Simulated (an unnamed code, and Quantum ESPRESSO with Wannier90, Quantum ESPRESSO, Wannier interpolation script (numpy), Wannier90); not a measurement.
# Fe: Hall conductivities by two programs

The same cell of Fe goes through two programs. Which numbers are robust?

Method: PBEsol, plane waves, spinors with spin–orbit coupling; Wannier interpolation, in the unnamed code, and Quantum ESPRESSO with Wannier90.

**What experiment says.** Anomalous Hall conductivity: 1032 S/cm (counted along the magnetisation); bulk iron, as quoted in X. Wang, D. Vanderbilt, J. R. Yates and I. Souza, arXiv:0708.0858 (2007), Table II.

This is a report of a sequence of runs, with most program output left out.

### Step 1. The starting structure

Symmetry: Im-3m, No. 229, cubic system. The conventional cell has a = 2.840 Å, b = 2.840 Å, c = 2.840 Å, α = 90.00°, β = 90.00°, γ = 90.00°. Fe has 8 Fe at 2.46 Å nearest.

The cell is taken from the Crystallography Open Database. 

### Step 2. SCF on spinors, the unnamed code

Without spin–orbit coupling the anomalous Hall conductivity of a collinear magnet vanishes, so the run uses two-component states. It also sets the energy scale for the windows of the Wannier step. With the coupling on, the direction of the moments lowers the symmetry and decides which components may be finite. A path through the zone is solved too, as a test for the model.

Starting order: parallel moments, majority spin along (0.00, 0.00, 1.00).

Input file input.yaml:

```yaml
crystal:
  lattice:
    - [-1.4201633333, 1.4201633333, 1.4201633333]
    - [1.4201633333, -1.4201633333, 1.4201633333]
    - [1.4201633333, 1.4201633333, -1.4201633333]
  atoms:
    - { symbol: Fe, position: [0.0, 0.0, 0.0], spin: 2.8, spin_axis: [0.0, 0.0, 1.0] }
kpoints:
  mp_grid: { grid: [10, 10, 10] }
  band_path:
    path:
      - [0.0, 0.0, 0.0]
      - [0.5, -0.5, 0.5]
      - [0.0, 0.0, 0.5]
      - [0.0, 0.0, 0.0]
      - [0.25, 0.25, 0.25]
      - [0.5, -0.5, 0.5]
    npoints: 15
scf:
  occupations: { method: fermi_dirac, width: 0.05 }
  n_extra_bands: 12
  max_iter: 120
hamiltonian:
  xc: pbesol
  pseudopotentials: { kind: nc_fr }
magnetization:
  noncollinear: true
  spin_orbit: true
basis:
  ecutwfc: 980.0
output:
  write_bands: true
  eigenvalues: true
checkpoint:
  write: ck
```

Started as:

```sh
> dft run input.yaml --threads 4 --pin off --max-ram 8192MiB --backend cpu --events-out ev --progress --plain --runs-dir out
```

Run time: 22 s. Hardware: 4 threads of Arm Neoverse N1, shared host; peak memory 0.43 GiB; 87 s of CPU time.

Read from the output:

| Item | Value |
| --- | --- |
| Fermi energy | 18.19 eV |
| magnetization | 2.152 μB |

The run ends ferromagnetic, in the typed pattern.

The cutoff lies under the one recommended for these potentials, to save time; total energies need not be converged at it.

### Step 3. The Wannier set

The dense sums are done on a tight-binding model made from this coarse mesh. The frozen window covers the Fermi energy, where the model has to be best; the outer window reaches high to give the trial orbitals states to project on.

Trial orbitals: Fe 4s, Fe 4p and Fe 3d (18 spinor functions). The windows are counted from the Fermi energy of the run before: outer to 48.0 eV above it, frozen to 3.0 eV.

input.yaml, the sections that differ from step 2:

```yaml
kpoints:
  mp_grid: { grid: [10, 10, 10] }
checkpoint:
  read: ck
  post_process_only: true
output:
  wannier:
    kmesh: [7, 7, 7]
    projections:
      - { species: Fe, l: s, shell: 4 }
      - { species: Fe, l: p, shell: 4 }
      - { species: Fe, l: d, shell: 3 }
    seedname: w
    disentanglement:
      window: [9.57, 66.19]
      frozen_window: [9.57, 21.19]
      conv_tol: 1.0e-07
      mix: 1.0
    minimise: true
    conv_tol: 1.0e-05
    max_iter: 1500
    write_tb: true
    ahc: { kmesh: [21, 21, 21], sigma_tolerance_s_per_cm: 10.0 }
# crystal, scf, hamiltonian, magnetization, basis: as in step 2
```

It took 86 s on 4 threads; peak memory 1.1 GiB.

Numbers from this step:

```
gauge-invariant spread                         : 10.37 Å²
total spread                                   : 12.79 Å²
line searches of the spread                    : 40
subspace iterations                            : 42
mean miss of frozen states between mesh points : 0.004517 eV
```

The run warns that some states missed the solver's threshold; the test on the path below shows whether that reached the model.

### Step 4. Berry-phase sums

Now the model is summed over the zone. Several meshes show the convergence; the finer ones use the symmetry of the state to skip equivalent points.

A script picks the subspace from the projections, lowers the spread by a short descent, and takes spin and orbital operators from the orthonormalised projections. Pairs of states closer than 0.02 eV are damped in the spin and orbital sums (the key broadening serves the optics alone). Meshes are rounded to multiples of the Wannier mesh, and the results are averaged over the point group, which imposes its zeros and equalities. The tops of the windows are set anew from the energies on the Wannier mesh. The key l_leaves_out drops the listed p shells from the orbital operator. Vectors are given as (σ_yz, σ_zx, σ_xy). The axis is that of the majority spin, which the programs print as a positive magnetization (up less down electrons); the magnetic moment of electrons points against their spin, so papers that count along it give the other sign.

Input file berry.in:

```
seed = w
model = projections
fermi_energy = 18.19172
temperature = 300
threads = 4
electrons = 8
moments = 0.000 0.000 2.140
meshes = 49 49 49  105 105 105  154 154 154
reduce_mesh = true
outer_window = 9.57 64.28
frozen_window = 9.57 21.19
subspace_iterations = 15
spread_steps = 150
start = atomic
l_leaves_out = 2  # p shells of the metals
broadening = 0.05
plane = -0.0 -0.5 -0.5  0 1 0  0 0 1
plane_points = 61
node_window = 0.2
node_mesh = 14
tight_binding_limit = true
bands_file = bands.tsv
path = 0 0 0  0.5 -0.5 0.5  0 -0 0.5  0 0 0  0.25 0.25 0.25  0.5 -0.5 0.5
check_window = 1.5
```

Started as:

```sh
> python berry.py berry.in
```

Run time: 3.1 min. Hardware: 4 threads; peak memory 0.63 GiB.

The model follows the run's bands within 1.5 eV of the Fermi energy to 6.2 meV r.m.s. and 25 meV at worst, inside the 50 and 400 meV that were set as limits.

On the meshes from coarse to fine the Hall conductivity along the spin axis at 300 K reads -766, -738 and -704 S/cm. The last step changes it by about 5 %, in the same direction as the step before and not much less, so it is still drifting.

On the meshes from coarse to fine the spin Hall component z:xy at 300 K reads 131, 126 and 126 (hbar/e) S/cm. The last step changes it by under 1 %, so at the Fermi energy the sum has settled for this model.

T = 300 K, mesh [154, 154, 154]. Anomalous Hall conductivity, xy against shift of the Fermi energy, zero at the neutral filling:

shift of the Fermi energy (eV), anomalous Hall conductivity, xy (S/cm) and a bar from the least value:
```
    -1.50        497 ##############################
    -1.35       -232 ################
    -1.20       -761 ######
    -1.05       -916 ###
    -0.95      -1056 
    -0.80        311 ##########################
    -0.65        186 ########################
    -0.50       -162 #################
    -0.35       -605 #########
    -0.20       -659 ########
    -0.05       -698 #######
     0.00       -704 #######
     0.05       -709 #######
     0.20       -622 ########
     0.35       -666 ########
     0.50       -445 ############
     0.65       -412 ############
     0.80       -386 #############
     0.95       -385 #############
     1.05       -402 #############
     1.20       -412 ############
     1.35       -459 ############
     1.50       -360 #############
```

T = 300 K, mesh [154, 154, 154]. The spin Hall conductivity, z:xy by shift of the Fermi energy, zero at the neutral filling:

shift of the Fermi energy (eV), spin Hall conductivity, z:xy ((hbar/e) S/cm) and a bar from the least value:
```
    -1.50       -259 
    -1.35       -255 
    -1.20       -219 ##
    -1.05          0 ############
    -0.95        390 ##############################
    -0.80        112 #################
    -0.65         35 ##############
    -0.50         34 ##############
    -0.35        -49 ##########
    -0.20         45 ##############
    -0.05        109 #################
     0.00        126 ##################
     0.05        127 ##################
     0.20         66 ###############
     0.35         46 ##############
     0.50        -53 ##########
     0.65        -57 #########
     0.80        -45 ##########
     0.95        -29 ###########
     1.05        -19 ###########
     1.20          0 ############
     1.35         38 ##############
     1.50         95 ################
```

### Step 5. SCF on spinors, Quantum ESPRESSO

The second program starts from the same cell and the same pattern of moments (typed as fractions of the valence charge, somewhat larger).

Starting order: parallel moments, majority spin along (0.00, 0.00, 1.00).

Input file scf.in:

```
&control
  calculation = 'scf', prefix = 'w', outdir = './tmp', pseudo_dir = './pseudo'
/
&system
  ibrav = 0, nat = 1, ntyp = 1
  ecutwfc = 77
  occupations = 'smearing', smearing = 'fd', degauss = 0.003675
  nbnd = 29
  noncolin = .true., lspinorb = .true.
  starting_magnetization(1) = 0.262, angle1(1) = 0.0000, angle2(1) = 0.0000
/
&electrons
  conv_thr = 1e-09, mixing_beta = 0.4, mixing_mode = 'plain', electron_maxstep = 100
/
CELL_PARAMETERS angstrom
 -1.42016333 1.42016333 1.42016333
 1.42016333 -1.42016333 1.42016333
 1.42016333 1.42016333 -1.42016333
ATOMIC_SPECIES
 Fe 1.0 Fe.upf
ATOMIC_POSITIONS crystal
 Fe 0.00000000 0.00000000 0.00000000
K_POINTS automatic
 10 10 10 0 0 0
```

Started as:

```sh
> OMP_NUM_THREADS=1 mpirun -n 4 pw.x -nk 4 -in scf.in > scf.out
```

This step gave:

```yaml
fermi_energy: 18.20 eV
magnetization: 0, 0, 2.15 μB
absolute_magnetization: 2.28 μB
```

The run ends ferromagnetic, in the typed pattern.

### Step 6. Non-self-consistent run

This interface needs every point of a uniform mesh, without symmetry, and many empty states for the outer window.

Input file nscf.in:

```
&control
  calculation = 'nscf', prefix = 'w', outdir = './tmp', pseudo_dir = './pseudo', verbosity = 'low'
/
&system
  ibrav = 0, nat = 1, ntyp = 1
  ecutwfc = 77
  occupations = 'smearing', smearing = 'fd', degauss = 0.003675
  nbnd = 46
  noncolin = .true., lspinorb = .true.
  starting_magnetization(1) = 0.262, angle1(1) = 0.0000, angle2(1) = 0.0000
  nosym = .true., noinv = .true.
/
&electrons
  conv_thr = 1e-09, mixing_beta = 0.4, mixing_mode = 'plain', electron_maxstep = 100, diago_full_acc = .true.
/
CELL_PARAMETERS angstrom
 -1.42016333 1.42016333 1.42016333
 1.42016333 -1.42016333 1.42016333
 1.42016333 1.42016333 -1.42016333
ATOMIC_SPECIES
 Fe 1.0 Fe.upf
ATOMIC_POSITIONS crystal
 Fe 0.00000000 0.00000000 0.00000000
K_POINTS crystal
343
 0.0000000000 0.0000000000 0.0000000000 0.00291545
 0.0000000000 0.0000000000 0.1428571429 0.00291545
 0.0000000000 0.0000000000 0.2857142857 0.00291545
 ... (the rest of the uniform mesh)
```

Started as:

```sh
> OMP_NUM_THREADS=1 mpirun -n 4 pw.x -nk 4 -in nscf.in > nscf.out
```

### Step 7. Overlaps, projections and spin matrices

Overlaps between neighbouring points give spreads and the position operator; the spin matrices serve the spin current.

Input file pw2wan.in:

```
&inputpp
  outdir = './tmp', prefix = 'w', seedname = 'w'
  write_mmn = .true., write_amn = .true., write_spn = .true., spn_formatted = .true., write_uHu = .true.
/
```

Started as:

```sh
> OMP_NUM_THREADS=1 mpirun -n 4 pw2wannier90.x -in pw2wan.in > pw2wannier90.out
```

### Step 8. Wannier90

The subspace is chosen for smoothness across the zone with the frozen states kept; with no localisation steps the functions are the projections of the trial orbitals on that subspace.

Input file w.win:

```
num_wann = 18
num_bands = 38
exclude_bands = 1-8
dis_win_max = 69.79
dis_froz_max = 21.2
dis_num_iter = 100
dis_conv_tol = 1e-7
dis_mix_ratio = 0.8
num_iter = 0
conv_tol = 1e-6
conv_window = 4
num_print_cycles = 50
guiding_centres = true
spinors = true
spn_formatted = true
write_u_matrices = true
begin projections
f=0.000000,0.000000,0.000000:s;p;d
end projections
begin unit_cell_cart
ang
 -1.42016333 1.42016333 1.42016333
 1.42016333 -1.42016333 1.42016333
 1.42016333 1.42016333 -1.42016333
end unit_cell_cart
begin atoms_frac
Fe 0.00000000 0.00000000 0.00000000
end atoms_frac
mp_grid = 7 7 7
begin kpoints
 0.0000000000 0.0000000000 0.0000000000
 0.0000000000 0.0000000000 0.1428571429
 0.0000000000 0.0000000000 0.2857142857
 ... (the rest of the uniform mesh)
end kpoints
```

Started as:

```sh
> OMP_NUM_THREADS=1 mpirun -n 4 wannier90.x w > wannier90.out
```

Read from the output:

```yaml
gauge_invariant_spread: 9.909 Å²
diagonal_spread: 9.72e-6 Å²
off_diagonal_spread: 8.171 Å²
total_spread: 18.08 Å²
```

Interpolated by postw90 (geninterp) along a path through the zone, the model misses the run's bands near the Fermi energy by 7.1 meV r.m.s. (54 meV at most).

### Step 9. Berry-phase sums

The same sums are made on Wannier90's model.

A script takes Wannier90's subspace and gauge as they are, with no iterations of its own, and reads the exact spin matrices. Pairs of states closer than 0.02 eV are damped in the spin and orbital sums (the key broadening serves the optics alone). Meshes are rounded to multiples of the Wannier mesh, and the results are averaged over the point group, which imposes its zeros and equalities. The key l_leaves_out drops the listed p shells from the orbital operator. Vectors are given as (σ_yz, σ_zx, σ_xy). The axis is that of the majority spin, which the programs print as a positive magnetization (up less down electrons); the magnetic moment of electrons points against their spin, so papers that count along it give the other sign.

Input file berry.in:

```
seed = w
model = wannier90
reduce_mesh = true
fermi_energy = 18.19856
temperature = 300
threads = 4
electrons = 8
moments = 0.000 0.000 2.207
meshes = 49 49 49  105 105 105  154 154 154
outer_window = 9.52 69.79
frozen_window = 9.52 21.2
l_leaves_out = 2  # p shells of the metals
broadening = 0.05
plane = -0.5 -0.5 -0.0  1 0 0  0 1 0
plane_points = 61
node_window = 0.2
node_mesh = 14
```

Started as:

```sh
> python berry.py berry.in
```

The job ended after 2.9 min (4 threads; peak memory 0.49 GiB; 11 min of CPU time).

The model follows the run's bands within 1.5 eV of the Fermi energy to 7.1 meV r.m.s. and 54 meV at worst, inside the 50 and 400 meV that were set as limits.

On the meshes from coarse to fine the Hall conductivity along the spin axis at 300 K reads -733, -718 and -710 S/cm. The last step changes it by about 1 %, so at the Fermi energy the sum has settled for this model.

On the meshes from coarse to fine the spin Hall component z:xy at 300 K reads 129, 129 and 125 (hbar/e) S/cm. The last step changes it by about 4 %.

### Step 10. Side by side

Potentials: norm-conserving in the unnamed code, norm-conserving in Quantum ESPRESSO (the same PseudoDojo files). Cutoffs 980 and 1047.6 eV, self-consistent meshes 10×10×10 and 10×10×10, smearing 0.05 and 0.05 eV.

| quantity | unnamed code | Quantum ESPRESSO |
| --- | --- | --- |
| Hall conductivity along the spin axis (S/cm) | -704 | -710 |
| spin Hall conductivity ((hbar/e) S/cm) | 126 | 125 |
| miss along the path near the Fermi energy, r.m.s. (eV) | 0.006157 | 0.0071 |

The runs together. The anomalous Hall conductivity by shift of the Fermi energy, zero at the neutral filling:

```
shift of the Fermi energy (eV)  unnamed (S/cm)  Quantum ESPRESSO (S/cm)
                         -1.50            497                      446
                         -1.35           -232                     -303
                         -1.20           -761                     -792
                         -1.05           -916                     -890
                         -0.95          -1056                    -1008
                         -0.80            311                      295
                         -0.65            186                      160
                         -0.50           -162                     -205
                         -0.35           -605                     -664
                         -0.20           -659                     -639
                         -0.05           -698                     -693
                          0.00           -704                     -710
                          0.05           -709                     -711
                          0.20           -622                     -610
                          0.35           -666                     -688
                          0.50           -445                     -390
                          0.65           -412                     -408
                          0.80           -386                     -383
                          0.95           -385                     -389
                          1.05           -402                     -404
                          1.20           -412                     -420
                          1.35           -459                     -459
                          1.50           -360                     -387
```

### Step 11. Size in conductance quanta

The volume an atom is 11.46 Å³, and its cube root, d = 2.25 Å, serves as a length scale. One conductance quantum over that length gives (e²/h)/d = 3.874×10⁻⁵ S / 2.25×10⁻⁸ cm = 1722 S/cm. The computed -710 S/cm is -0.41 of that. For a sample with a resistivity of 50 μΩ cm (σ = 2×10⁴ S/cm, a value assumed for the example) the Hall angle would be -710/20000 = -3.5 %.

### Step 12. Summary of results

| Quantity | Value |
| --- | --- |
| Hall conductivity along the spin axis, the unnamed code | -704 S/cm |
| Hall conductivity along the spin axis, Quantum ESPRESSO | -710 S/cm |
| spin Hall conductivity, the unnamed code | 126 (hbar/e) S/cm |
| spin Hall conductivity, Quantum ESPRESSO | 125 (hbar/e) S/cm |

What this shows: The Hall conductivities, -704 and -710, differ by 0.85 % of the larger, which lies inside the last mesh step of the sums (34), so no difference between the programs is shown. The spin Hall conductivities, 126 and 125, differ by 0.79 % of the larger, which lies inside the last mesh step of the sums (4.4), so no difference between the programs is shown. In doubt for the unnamed code: the spin Hall value (on the coarsest mesh the averaging over the point group removed a part that isn't small against it). A shift of the Fermi energy by ±0.1 eV moves the largest component of the unnamed-code model between -709 and -658 S/cm. Leaving out the off-diagonal position elements (the tight-binding limit) moves the Hall vector by 0.61 %. The Nernst value follows the slope of the Hall curve: the Mott formula on that slope gives 0.081 A/(m K) against 0.11 from the full integral. In doubt for Quantum ESPRESSO: the spin Hall value (on the coarsest mesh the averaging over the point group removed a part that isn't small against it). Over the scan the two curves (xy) lie furthest apart at a shift of -1.40 eV (-10.5 against -224), which is 20 % of the larger curve's peak. Both models are summed by one script on like meshes, so this tests the states and the Wannier functions, not the sum. The spin operators differ too: projected for the unnamed code, exact for Quantum ESPRESSO. postw90, at 0 K, on coarse meshes and at the typed Fermi energy, gives a Hall vector of (0, 0, -680) S/cm on 35×35×35 and a spin Hall component z:xy of 39.4 on 42×42×42; sums at 0 K on such meshes scatter, so these are rough checks. The self-consistent runs give net moments of 2.15 and 2.15 μB a cell. In the results only the spin Hall component with the spin along the moments is given; where spin–orbit splittings are small, it also hangs on the damping of close pairs (0.02 eV here). Only the intrinsic part is computed; wherever there are carriers, scattering adds side-jump and skew parts of either sign. The typed magnetic state was kept.

Computed beside measured (counted along the magnetisation):

```
             run  computed (S/cm)  measured  ratio
         unnamed              704      1032   0.68
Quantum ESPRESSO              710      1032   0.69
```

Verdict: The last run gives 0.69 of the measured value, the right size but not more. The cited paper computes 753 S/cm itself, close to the value here, so the miss is not peculiar to this run. The direction of the moments in the measurement isn't matched here. Measured values hold side-jump and skew-scattering parts, disorder and temperature, and differ between samples; the intrinsic part is sensitive to where the functional puts states near the Fermi energy.

[Logs and program files are shortened in this print: banners, set-up blocks, solver, clock and traceback lines can be left out without a mark of their own.]

[Logs are printed without paths, hosts, clocks, repeated set-up lines and the standing remarks that a program may print on its own settings, such as how far it seeks lower states.]

[Hosts, paths, dates, database ids (printed as entryN), source tags and the programs' standing remarks are cut or masked in the printed files.]

[Where a cell is said to come from a database of computed structures, the database is the Materials Project.]

[Lattice constants of own cells that a recipe calls measured were typed without a cited source.]

[This study's Quantum ESPRESSO runs used version 7.5.]
